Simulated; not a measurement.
# Charge state +1 of N_i (7-fold void) in Be3N2 (P6_3/mmc)

Aim: the structure, spin and electronic states of N_i (7-fold void) in Be3N2 (P6_3/mmc) with charge +1. The model is a cell of 120 host atoms with 1 N put in.

Program: an electronic-structure code. Level of theory: plane-wave PAW DFT, PBEsol; relaxation and single points of a defect supercell at fixed charge in a uniform background. Results are calculated unless marked as measured.

## Step 1: The starting structure

The cell holds 121 atoms: 72 Be and 49 N. Its edges and angles: a = 9.829 Å, b = 9.829 Å, c = 9.710 Å, α = 90.0°, β = 90.0°, γ = 120.0°. It derives from Be3N2 (space group P6_3/mmc). Nearest the centre at fractional (0.500, 0.667, 0.090): N121 at 0.00 Å, Be97 at 1.64 Å, Be91 at 1.64 Å, Be92 at 1.64 Å, Be33 at 1.64 Å, N51 at 1.86 Å, N110 at 1.86 Å, N109 at 1.86 Å. The cell carries charge +1.

The host's dielectric constants go in as inputs: (4.54, 4.54, 5.47) for the electrons alone, (11.71, 11.71, 32.82) with the ions, from a response run on this crystal (DFPT, PBEsol) at that run's own cell.

The cell's shortest repeat is 9.7 Å.

The total moment is held at 2 μB.

## Step 2: Geometry, PBEsol

Random displacements of about 0.05 Å break the site symmetry at the start, so that the relaxation can reach a distorted minimum if there is one. Forces are taken at one point at (¼, ¼, ¼). The cell holds 1 electron fewer than the neutral one, with a uniform background that keeps it neutral on the whole. The moment is locked at 2 μB to get this spin state; other moments, where tried, are runs of their own.

The input, qp1_M2.relax/input.yaml:

```yaml
crystal:
  lattice:
    - [8.51188336, 4.91433815, 0.0]
    - [-8.51188336, 4.91433815, 0.0]
    - [0.0, 0.0, 9.71005664]
  atoms:
    - { symbol: Be, position: [0.0, 0.33333333, 0.07824696] }
    - { symbol: Be, position: [0.16666667, 0.16666667, 0.07824696] }
    - { symbol: Be, position: [0.33333333, 0.0, 0.07824696] }
    - { symbol: Be, position: [0.0, 0.16666667, 0.57824696] }
    - { symbol: Be, position: [0.16666667, 0.0, 0.57824696] }
    - { symbol: Be, position: [0.33333333, 0.33333333, 0.57824696] }
    - { symbol: Be, position: [0.0, 0.16666667, 0.92175304] }
    - { symbol: Be, position: [0.16666667, 0.0, 0.92175304] }
    - { symbol: Be, position: [0.33333333, 0.33333333, 0.92175304] }
    - { symbol: Be, position: [0.0, 0.33333333, 0.42175304] }
    - { symbol: Be, position: [0.16666667, 0.16666667, 0.42175304] }
    - { symbol: Be, position: [0.33333333, 0.0, 0.42175304] }
    - { symbol: Be, position: [0.0, 0.0, 0.25] }
    - { symbol: Be, position: [0.16666667, 0.33333333, 0.25] }
    - { symbol: Be, position: [0.33333333, 0.16666667, 0.25] }
    - { symbol: Be, position: [0.0, 0.0, 0.75] }
    - { symbol: Be, position: [0.16666667, 0.33333333, 0.75] }
    - { symbol: Be, position: [0.33333333, 0.16666667, 0.75] }
    - { symbol: "N", position: [0.0, 0.0, 0.0] }
    - { symbol: "N", position: [0.16666667, 0.33333333, 0.0] }
    - { symbol: "N", position: [0.33333333, 0.16666667, 0.0] }
    - { symbol: "N", position: [0.0, 0.0, 0.5] }
    - { symbol: "N", position: [0.16666667, 0.33333333, 0.5] }
    - { symbol: "N", position: [0.33333333, 0.16666667, 0.5] }
    - { symbol: "N", position: [0.0, 0.33333333, 0.25] }
    - { symbol: "N", position: [0.16666667, 0.16666667, 0.25] }
    - { symbol: "N", position: [0.33333333, 0.0, 0.25] }
    - { symbol: "N", position: [0.0, 0.16666667, 0.75] }
    - { symbol: "N", position: [0.16666667, 0.0, 0.75] }
    - { symbol: "N", position: [0.33333333, 0.33333333, 0.75] }
    - { symbol: Be, position: [0.0, 0.83333333, 0.07824696] }
    - { symbol: Be, position: [0.16666667, 0.66666667, 0.07824696] }
    - { symbol: Be, position: [0.33333333, 0.5, 0.07824696] }
    - { symbol: Be, position: [0.0, 0.66666667, 0.57824696] }
    - { symbol: Be, position: [0.16666667, 0.5, 0.57824696] }
    - { symbol: Be, position: [0.33333333, 0.83333333, 0.57824696] }
    - { symbol: Be, position: [0.0, 0.66666667, 0.92175304] }
    - { symbol: Be, position: [0.16666667, 0.5, 0.92175304] }
    - { symbol: Be, position: [0.33333333, 0.83333333, 0.92175304] }
    - { symbol: Be, position: [0.0, 0.83333333, 0.42175304] }
    - { symbol: Be, position: [0.16666667, 0.66666667, 0.42175304] }
    - { symbol: Be, position: [0.33333333, 0.5, 0.42175304] }
    - { symbol: Be, position: [0.0, 0.5, 0.25] }
    - { symbol: Be, position: [0.16666667, 0.83333333, 0.25] }
    - { symbol: Be, position: [0.33333333, 0.66666667, 0.25] }
    - { symbol: Be, position: [0.0, 0.5, 0.75] }
    - { symbol: Be, position: [0.16666667, 0.83333333, 0.75] }
    - { symbol: Be, position: [0.33333333, 0.66666667, 0.75] }
    - { symbol: "N", position: [0.0, 0.5, 0.0] }
    - { symbol: "N", position: [0.16666667, 0.83333333, 0.0] }
    - { symbol: "N", position: [0.33333333, 0.66666667, 0.0] }
    - { symbol: "N", position: [0.0, 0.5, 0.5] }
    - { symbol: "N", position: [0.16666667, 0.83333333, 0.5] }
    - { symbol: "N", position: [0.33333333, 0.66666667, 0.5] }
    - { symbol: "N", position: [0.0, 0.83333333, 0.25] }
    - { symbol: "N", position: [0.16666667, 0.66666667, 0.25] }
    - { symbol: "N", position: [0.33333333, 0.5, 0.25] }
    - { symbol: "N", position: [0.0, 0.66666667, 0.75] }
    - { symbol: "N", position: [0.16666667, 0.5, 0.75] }
    - { symbol: "N", position: [0.33333333, 0.83333333, 0.75] }
    - { symbol: Be, position: [0.5, 0.33333333, 0.07824696] }
    - { symbol: Be, position: [0.66666667, 0.16666667, 0.07824696] }
    - { symbol: Be, position: [0.83333333, 0.0, 0.07824696] }
    - { symbol: Be, position: [0.5, 0.16666667, 0.57824696] }
    - { symbol: Be, position: [0.66666667, 0.0, 0.57824696] }
    - { symbol: Be, position: [0.83333333, 0.33333333, 0.57824696] }
    - { symbol: Be, position: [0.5, 0.16666667, 0.92175304] }
    - { symbol: Be, position: [0.66666667, 0.0, 0.92175304] }
    - { symbol: Be, position: [0.83333333, 0.33333333, 0.92175304] }
    - { symbol: Be, position: [0.5, 0.33333333, 0.42175304] }
    - { symbol: Be, position: [0.66666667, 0.16666667, 0.42175304] }
    - { symbol: Be, position: [0.83333333, 0.0, 0.42175304] }
    - { symbol: Be, position: [0.5, 0.0, 0.25] }
    - { symbol: Be, position: [0.66666667, 0.33333333, 0.25] }
    - { symbol: Be, position: [0.83333333, 0.16666667, 0.25] }
    - { symbol: Be, position: [0.5, 0.0, 0.75] }
    - { symbol: Be, position: [0.66666667, 0.33333333, 0.75] }
    - { symbol: Be, position: [0.83333333, 0.16666667, 0.75] }
    - { symbol: "N", position: [0.5, 0.0, 0.0] }
    - { symbol: "N", position: [0.66666667, 0.33333333, 0.0] }
    - { symbol: "N", position: [0.83333333, 0.16666667, 0.0] }
    - { symbol: "N", position: [0.5, 0.0, 0.5] }
    - { symbol: "N", position: [0.66666667, 0.33333333, 0.5] }
    - { symbol: "N", position: [0.83333333, 0.16666667, 0.5] }
    - { symbol: "N", position: [0.5, 0.33333333, 0.25] }
    - { symbol: "N", position: [0.66666667, 0.16666667, 0.25] }
    - { symbol: "N", position: [0.83333333, 0.0, 0.25] }
    - { symbol: "N", position: [0.5, 0.16666667, 0.75] }
    - { symbol: "N", position: [0.66666667, 0.0, 0.75] }
    - { symbol: "N", position: [0.83333333, 0.33333333, 0.75] }
    - { symbol: Be, position: [0.5, 0.83333333, 0.07824696] }
    - { symbol: Be, position: [0.66666667, 0.66666667, 0.07824696] }
    - { symbol: Be, position: [0.83333333, 0.5, 0.07824696] }
    - { symbol: Be, position: [0.5, 0.66666667, 0.57824696] }
    - { symbol: Be, position: [0.66666667, 0.5, 0.57824696] }
    - { symbol: Be, position: [0.83333333, 0.83333333, 0.57824696] }
    - { symbol: Be, position: [0.5, 0.66666667, 0.92175304] }
    - { symbol: Be, position: [0.66666667, 0.5, 0.92175304] }
    - { symbol: Be, position: [0.83333333, 0.83333333, 0.92175304] }
    - { symbol: Be, position: [0.5, 0.83333333, 0.42175304] }
    - { symbol: Be, position: [0.66666667, 0.66666667, 0.42175304] }
    - { symbol: Be, position: [0.83333333, 0.5, 0.42175304] }
    - { symbol: Be, position: [0.5, 0.5, 0.25] }
    - { symbol: Be, position: [0.66666667, 0.83333333, 0.25] }
    - { symbol: Be, position: [0.83333333, 0.66666667, 0.25] }
    - { symbol: Be, position: [0.5, 0.5, 0.75] }
    - { symbol: Be, position: [0.66666667, 0.83333333, 0.75] }
    - { symbol: Be, position: [0.83333333, 0.66666667, 0.75] }
    - { symbol: "N", position: [0.5, 0.5, 0.0] }
    - { symbol: "N", position: [0.66666667, 0.83333333, 0.0] }
    - { symbol: "N", position: [0.83333333, 0.66666667, 0.0] }
    - { symbol: "N", position: [0.5, 0.5, 0.5] }
    - { symbol: "N", position: [0.66666667, 0.83333333, 0.5] }
    - { symbol: "N", position: [0.83333333, 0.66666667, 0.5] }
    - { symbol: "N", position: [0.5, 0.83333333, 0.25] }
    - { symbol: "N", position: [0.66666667, 0.66666667, 0.25] }
    - { symbol: "N", position: [0.83333333, 0.5, 0.25] }
    - { symbol: "N", position: [0.5, 0.66666667, 0.75] }
    - { symbol: "N", position: [0.66666667, 0.5, 0.75] }
    - { symbol: "N", position: [0.83333333, 0.83333333, 0.75] }
    - { symbol: "N", position: [0.5, 0.666667, 0.09025] }
  host:
    repeats: [2, 2, 1]
    atoms:
      - { symbol: Be, position: [0.0, 0.66666667, 0.07824696] }
      - { symbol: Be, position: [0.33333333, 0.33333333, 0.07824696] }
      # ... 28 more atoms of the perfect host
total_charge: 1
basis:
  ecutwfc: 420
  xc_grid: 2
hamiltonian:
  xc: pbesol
kpoints:
  mp_grid: { grid: [1, 1, 1], shift: [0.25, 0.25, 0.25] }
magnetization:
  spin_polarized: true
  initial_magnetization: 2
  spin_locking: { lock_magnetization: hard }
scf:
  occupations: { method: fixed }
  max_iter: 60
output:
  forces: true
  charged_corrections:
    epsilon: [4.54, 4.54, 5.47]
    static_epsilon: [11.71, 11.71, 32.82]
    defect_position: [0.5, 0.666667, 0.09025]
relax:
  f_tol: 0.02
  max_steps: 80
  random_displacement: { amplitude: 0.05, seed: 110 }
checkpoint:
  write: "../qp1_M2.relax.run"
  compress: false
  write_wavefunctions: true
  write_every: 100000
```

Launch:

```sh
> dft run input.yaml --threads 4 --pin off --max-ram 7536MiB --backend cpu --events-out ev --progress --plain --runs-dir out
```

Numbers of over 12 decimals in the logs are rounded to 6 here.

What it wrote:

```text
[... repeated set-up lines and file paths are left out, and long positions are rounded to six places ...]
Engine: dft, aarch64-unknown-linux-gnu
Pseudopotentials: kind: paw
Pseudopotential: Be, paw, valence charge 2, recommended cutoff 420 eV (normal), Be.paw
Pseudopotential: N, paw, valence charge 5, recommended cutoff 420 eV (normal), N.paw
Functional definition: PBEsol
  exchange = pbesol_x
  correlation = pbesol_c
Crystal: 121 atoms, lattice volume = 812.349 Å³
Basis set: ecut = 420 eV, 15933 PW (Γ), exchange–correlation on 144×144×144 points (8 copies of the dense FFT grid, shifted against one another)
Bands: 316, of which v1, the nominal top of the filled ones, is band 194 counted from 1 (193 counted from 0)
Symmetry: 1 space group operations
k-points: 1
Non-local potential: Be, projectors of the file, l = 0: 2, l = 1: 2, l = 2: 1
Non-local potential: N, projectors of the file, l = 0: 2, l = 1: 2, l = 2: 1
PAW form: soft (Blöchl's): semilocal exchange-correlation on the pseudo side does not see the compensation charge
PAW frozen core: Be, regenerated for the run's functional, and the local potential with it (the file was generated under x = pbe(κ = 0.804, μ = 0.219515), c = pbe(β = 0.066725))
PAW frozen core: N, regenerated for the run's functional, and the local potential with it (the file was generated under x = pbe(κ = 0.804, μ = 0.219515), c = pbe(β = 0.066725))
PAW one-centre angular grid: Be, 110 points (default); XC on 64 Gauss nodes
PAW one-centre angular grid: N, 110 points (default); XC on 64 Gauss nodes
Initial density: superposition of atomic densities (chi_scale 0.1, normalization cell, long waves kept (reshape's long-wave potential 0.21 eV rms))
Starting moments: Σ|m| = 2 μB on 121 of 121 sites
Initial wavefunctions: pseudopotential atomic-orbital guess
Functional: x = pbesol(κ = 0.804, μ = 0.123457), c = pbesol(β = 0.046)
SCF iter   1: F=—  HF=-25224.373220 eV  |F-HF|=—  |Δ(HF+E_count)|=         —  Δρ=6.29e-2 (↑6.22e-2 ↓6.29e-2)  dr2=1.44e2  dr2_m=9.54e-1  M=2.000 μB ∫|m|=2.003 μB  β_m=0.30  ethr=3.10e-3  ⟨swp⟩=6.0  Hψ=2326  notcnv=0  defer=236
preconditioner: auto → Resta (q_TF=auto, 2.412 Å⁻¹)  ε∞=3.4  [insulator: Δε(μ)=0.368 eV  Ē_g=16.420 eV  n_scr=198 (ndim 8)  ℏωp=25.7 eV  f_vac=0.000  ε∞_Penn≈3.4]
spin=Collinear: Resta preconditioning applied to the charge; magnetization (m = ρ↑ − ρ↓) channel mixes plain (no charge-response kernel on spin).
SCF iter   2: F=—  HF=-25191.063849 eV  |F-HF|=—  |Δ(HF+E_count)|=    3.33e1  Δρ=3.29e-2 (↑3.29e-2 ↓3.22e-2)  dr2=3.84e1  dr2_m=4.62e-1  M=2.000 μB ∫|m|=2.005 μB  β_m=0.45  ethr=3.10e-3  ⟨swp⟩=2.0  Hψ=1035  notcnv=0  defer=237
SCF iter   3: F=—  HF=-25181.035361 eV  |F-HF|=—  |Δ(HF+E_count)|=    1.00e1  Δρ=1.31e-2 (↑1.31e-2 ↓1.28e-2)  dr2=3.23e0  dr2_m=7.32e-2  M=2.000 μB ∫|m|=2.033 μB  β_m=0.69  ethr=3.10e-3  ⟨swp⟩=2.0  Hψ=1024  notcnv=0  defer=238
SCF iter   4: F=—  HF=-25180.664725 eV  |F-HF|=—  |Δ(HF+E_count)|=   3.71e-1  Δρ=6.34e-3 (↑6.34e-3 ↓3.69e-3)  dr2=8.65e-1  dr2_m=3.95e-2  M=2.000 μB ∫|m|=2.072 μB  β_m=0.57  ethr=8.32e-4  ⟨swp⟩=2.5  Hψ=993  notcnv=0  defer=238
SCF iter   5: F=—  HF=-25180.560096 eV  |F-HF|=—  |Δ(HF+E_count)|=   1.05e-1  Δρ=2.49e-3 (↑2.49e-3 ↓1.33e-3)  dr2=1.19e-1  dr2_m=6.78e-3  M=2.000 μB ∫|m|=2.076 μB  β_m=0.53  ethr=2.23e-4  ⟨swp⟩=3.0  Hψ=795  notcnv=0  defer=240
SCF iter   6: F=—  HF=-25180.552666 eV  |F-HF|=—  |Δ(HF+E_count)|=   7.43e-3  Δρ=7.00e-4 (↑7.00e-4 ↓6.43e-4)  dr2=1.12e-2  dr2_m=3.62e-4  M=2.000 μB ∫|m|=2.076 μB  β_m=0.55  ethr=3.06e-5  ⟨swp⟩=2.0  Hψ=866  notcnv=0  defer=240
SCF iter   7: F=—  HF=-25180.554124 eV  |F-HF|=—  |Δ(HF+E_count)|=   1.46e-3  Δρ=2.76e-4 (↑2.76e-4 ↓2.61e-4)  dr2=1.56e-3  dr2_m=2.44e-5  M=2.000 μB ∫|m|=2.078 μB  β_m=0.62  ethr=2.90e-6  ⟨swp⟩=2.0  Hψ=790  notcnv=0  defer=240
SCF iter   8: F=—  HF=-25180.554551 eV  |F-HF|=—  |Δ(HF+E_count)|=   4.26e-4  Δρ=1.04e-4 (↑1.04e-4 ↓9.62e-5)  dr2=2.38e-4  dr2_m=4.85e-6  M=2.000 μB ∫|m|=2.078 μB  β_m=0.59  ethr=4.03e-7  ⟨swp⟩=2.0  Hψ=906  notcnv=0  defer=240
SCF iter   9: F=—  HF=-25180.554582 eV  |F-HF|=—  |Δ(HF+E_count)|=   3.15e-5  Δρ=2.52e-5 (↑2.48e-5 ↓2.52e-5)  dr2=1.51e-5  dr2_m=3.15e-7  M=2.000 μB ∫|m|=2.078 μB  β_m=0.69  ethr=6.14e-8  ⟨swp⟩=2.0  Hψ=781  notcnv=0  defer=240
SCF iter  10: F=-25180.554585 eV  HF=-25180.554586 eV  |F-HF|=1.25e-6  |Δ(HF+E_count)|=   4.23e-6  Δρ=1.01e-5 (↑9.63e-6 ↓1.01e-5)  dr2=2.70e-6  dr2_m=4.44e-8  M=2.000 μB ∫|m|=2.078 μB  ethr=2.58e-9  ⟨swp⟩=3.0  Hψ=1320  notcnv=0
SCF 1 converged in 10 iterations: F = -25180.554585 eV  dr2 = 2.70e-6
  greatest PAW one-centre occupation: 0.883 electrons in one spin orbital (limit 2), on the N atom at site 120 (counted from 0), in its partial waves of l = 0
relax step   1: F+E_penalty+E_count = -25180.55458501 eV  Δ(F+E_penalty+E_count) = +0.000e0 eV  max|allowed force component| = 3.255e0 eV/Å  Δτ_max = 0.0000 Å  (10 SCF iters, dr2 threshold 1.00e-5 eV, accepted)
[...]
relax step   2: F+E_penalty+E_count = -25183.46521529 eV  Δ(F+E_penalty+E_count) = -2.911e0 eV  max|allowed force component| = 2.109e0 eV/Å  Δτ_max = 0.0742 Å  (7 SCF iters, dr2 threshold 1.00e-4 eV, accepted)
relax step   3: F+E_penalty+E_count = -25185.55402469 eV  Δ(F+E_penalty+E_count) = -2.089e0 eV  max|allowed force component| = 3.728e0 eV/Å  Δτ_max = 0.2000 Å  (7 SCF iters, dr2 threshold 1.00e-4 eV, accepted)
relax step   4: F+E_penalty+E_count = -25186.56236581 eV  Δ(F+E_penalty+E_count) = -1.008e0 eV  max|allowed force component| = 2.952e0 eV/Å  Δτ_max = 0.1964 Å  (6 SCF iters, dr2 threshold 1.00e-4 eV, accepted)
relax step   5: F+E_penalty+E_count = -25187.55708147 eV  Δ(F+E_penalty+E_count) = -9.947e-1 eV  max|allowed force component| = 3.274e0 eV/Å  Δτ_max = 0.2000 Å  (7 SCF iters, dr2 threshold 1.00e-4 eV, accepted)
relax step   6: F+E_penalty+E_count = -25188.41268253 eV  Δ(F+E_penalty+E_count) = -8.556e-1 eV  max|allowed force component| = 1.473e0 eV/Å  Δτ_max = 0.1948 Å  (6 SCF iters, dr2 threshold 1.00e-4 eV, accepted)
relax step   7: F+E_penalty+E_count = -25189.19030223 eV  Δ(F+E_penalty+E_count) = -7.776e-1 eV  max|allowed force component| = 2.017e0 eV/Å  Δτ_max = 0.1951 Å  (6 SCF iters, dr2 threshold 1.00e-4 eV, accepted)
relax step   8: F+E_penalty+E_count = -25189.75488807 eV  Δ(F+E_penalty+E_count) = -5.646e-1 eV  max|allowed force component| = 3.840e-1 eV/Å  Δτ_max = 0.2000 Å  (6 SCF iters, dr2 threshold 1.00e-4 eV, accepted)
relax step   9: F+E_penalty+E_count = -25189.81382673 eV  Δ(F+E_penalty+E_count) = -5.894e-2 eV  max|allowed force component| = 1.168e-1 eV/Å  Δτ_max = 0.0608 Å  (6 SCF iters, dr2 threshold 9.21e-6 eV, accepted)
relax step  10: F+E_penalty+E_count = -25189.81791913 eV  Δ(F+E_penalty+E_count) = -4.092e-3 eV  max|allowed force component| = 2.198e-2 eV/Å  Δτ_max = 0.0210 Å  (6 SCF iters, dr2 threshold 8.52e-7 eV, accepted)
[...]
relax step  11: F+E_penalty+E_count = -25189.81825395 eV  Δ(F+E_penalty+E_count) = -3.348e-4 eV  max|allowed force component| = 7.314e-3 eV/Å  Δτ_max = 0.0073 Å  (5 SCF iters, accepted)
NSCF: frozen V_eff on 1 k-points
the band table was solved once a step of the walk had ended and its energy, with any forces and stress, was formed, with the checks that follow a solve (3365 applications of the Hamiltonian). They found nothing against the state; [...]
SCF converged after 5 iterations
Magnetization: 2.0000 μB (195.0000 up, 193.0000 down)
Absolute magnetization: 2.0838 μB (∫|ρ↑−ρ↓|, with the PAW one-centre terms)
Spin contamination: 0.0034 ħ² per cell (⟨S²⟩ above its minimum at these occupations)
Per-site moments (μB) at R_I (Å): [(0.00144459, 0.688252), (0.00144581, 0.688269), (0.000127635, 0.687924), [... 118 left out ...]
Free energy (F): -25189.818254 eV
Harris-Foulkes:  -25189.818254 eV  (|F-HF|=1.84e-8)
Internal energy: -25189.818254 eV  (E = F + TS)
E sigma→0 (E₀):  -25189.818254 eV
Fermi energy:    8.138961 (↑ 8.138961, ↓ 7.768896) eV
--- Per-component energies (eV) ---
  E_band       = 686.388253
  E_kinetic    = 8107.783181
  E_local      = -9965.358022  (includes V_loc(G=0)·N_el)
  E_nonlocal   = 2570.954301
  E_hartree    = 3169.908325
  E_xc         = -4390.754987
  E_vxc        = -5303.829642  (∫ρ·V_xc dr)
  E_paw        = -10145.278572  (= ΣΔE_a)
  E_vpaw       = -1062.984008  (= ΣTr[D̂ρ^β])
  E_aug_tail   = 0.004753  (compensation charges beyond the density's cutoff)
  E_ewald      = -14539.140332
  E_core_change = 2.063098  (= ΣΔE_core)
  E_smearing   = -0.000000  (= −TS)
  E_closure    = 0.000000  (closes the sum)
  E_deformation_potential = 18.821189  (in the stress; not in F)
  Σ components = -25189.818254   (vs F -25189.818254, Δ=0.00e0)
--- Forces (eV/Å), atoms counted from 1 ---
  atom   1  Be     0.00052252     0.00016343    -0.00143408
  atom   2  Be    -0.00064679    -0.00016871    -0.00138402
  [... 30 atoms left out ...]
  atom  33  Be    -0.00016501    -0.00136777     0.00115159
  [... 11 atoms left out ...]
  atom  45  Be     0.00091825     0.00062789    -0.00052741
  [... 5 atoms left out ...]
  atom  51  N     -0.00293630    -0.00055373    -0.00154592
  [... 39 atoms left out ...]
  atom  91  Be    -0.00005375    -0.00123574    -0.00100294
  atom  92  Be    -0.00112735    -0.00062391    -0.00119839
  [... 4 atoms left out ...]
  atom  97  Be     0.00005677     0.00010803     0.00080789
  [... 11 atoms left out ...]
  atom 109  N      0.00260656    -0.00087815     0.00020567
  atom 110  N     -0.00083155    -0.00658733     0.00203548
  [... 4 atoms left out ...]
  atom 115  N     -0.00046075     0.00015632     0.00307723
  [... 5 atoms left out ...]
  atom 121  N      0.00060099     0.00731311    -0.00384668
  max |Σ_I F_I| component: 1.18e-4 eV/Å
--- Charged-cell corrections in eV (Makov–Payne, q = +1.000 e, ε = [11.710, 11.710, 32.820]) ---
  F (periodic)     = -25189.818254  (uncorrected; the corrections below are reported, never added to it)
  E_corr1          = +0.124288  (monopole, q²α_M/2ε̄L, of the cell on which ε is isotropic)
  F Makov-Payne    = -25189.693966  (F + E_corr1; no measured alignment; for a localised charge, not one spread in a band: unchecked)
  no potential alignment in this run, which stands beside a crystal: run the host's input off dft write-host-input, and read the two finished runs by dft place-levels (neither reads a slab, a wire or a sheet, whose cell leaves a vacuum)
--- Band table (eV) ---
  k-point 0 ↑: bands = ["-13.2030", "-8.0994", "-7.8620", "-7.8275", [... 308 left out ...] "19.6455", "19.7416", "19.7758", "19.7837"]
  k-point 0 ↓: bands = ["-12.5198", "-8.0849", "-7.8306", "-7.8182", [... 308 left out ...] "19.6651", "19.7563", "19.7904", "19.7980"]
--- Relaxed structure (11 steps of the walk, 11 accepted, 0 SCFs on fresh bases) ---
  F+E_penalty+E_count = -25189.81825395 eV   max|allowed force component| = 7.314e-3 eV/Å
  atoms:
    - { symbol: Be, position: [-0.000921, 0.334910, 0.080386] }
    - { symbol: Be, position: [0.168365, 0.165724, 0.080389] }
    [... 30 atoms left out ...]
    - { symbol: Be, position: [0.322779, 0.489436, 0.084806] }
    [... 11 atoms left out ...]
    - { symbol: Be, position: [0.327251, 0.661047, 0.261703] }
    [... 5 atoms left out ...]
    - { symbol: N, position: [0.320671, 0.658466, 0.001500] }
    [... 39 atoms left out ...]
    - { symbol: Be, position: [0.470205, 0.822879, 0.087857] }
    - { symbol: Be, position: [0.656376, 0.636857, 0.087851] }
    [... 4 atoms left out ...]
    - { symbol: Be, position: [0.471274, 0.637838, 0.925018] }
    [... 11 atoms left out ...]
    - { symbol: N, position: [0.491871, 0.487279, 0.001565] }
    - { symbol: N, position: [0.718637, 0.885259, -0.036032] }
    [... 4 atoms left out ...]
    - { symbol: N, position: [0.492383, 0.829369, 0.255874] }
    [... 5 atoms left out ...]
    - { symbol: N, position: [0.611341, 0.777941, 0.038287] }
```

Wall time 3.9 min (4 threads of Arm Neoverse V2, shared host); peak memory 3 GiB; 15 min of CPU time.

[end of part 1 of 2]

[Logs are printed without paths, hosts, clocks, repeated set-up lines and the standing remarks that a program may print on its own settings, such as how far it seeks lower states.]

[Hosts, paths, dates, database ids (printed as entryN), source tags and the programs' standing remarks are cut or masked in the printed files.]

[A defect's name tells the site on which it was built; relaxed atoms can leave that site.]

[For some hosts the program warned that the k-mesh of the response run may be too coarse for force constants and the static dielectric constant; such warnings are not shown here.]
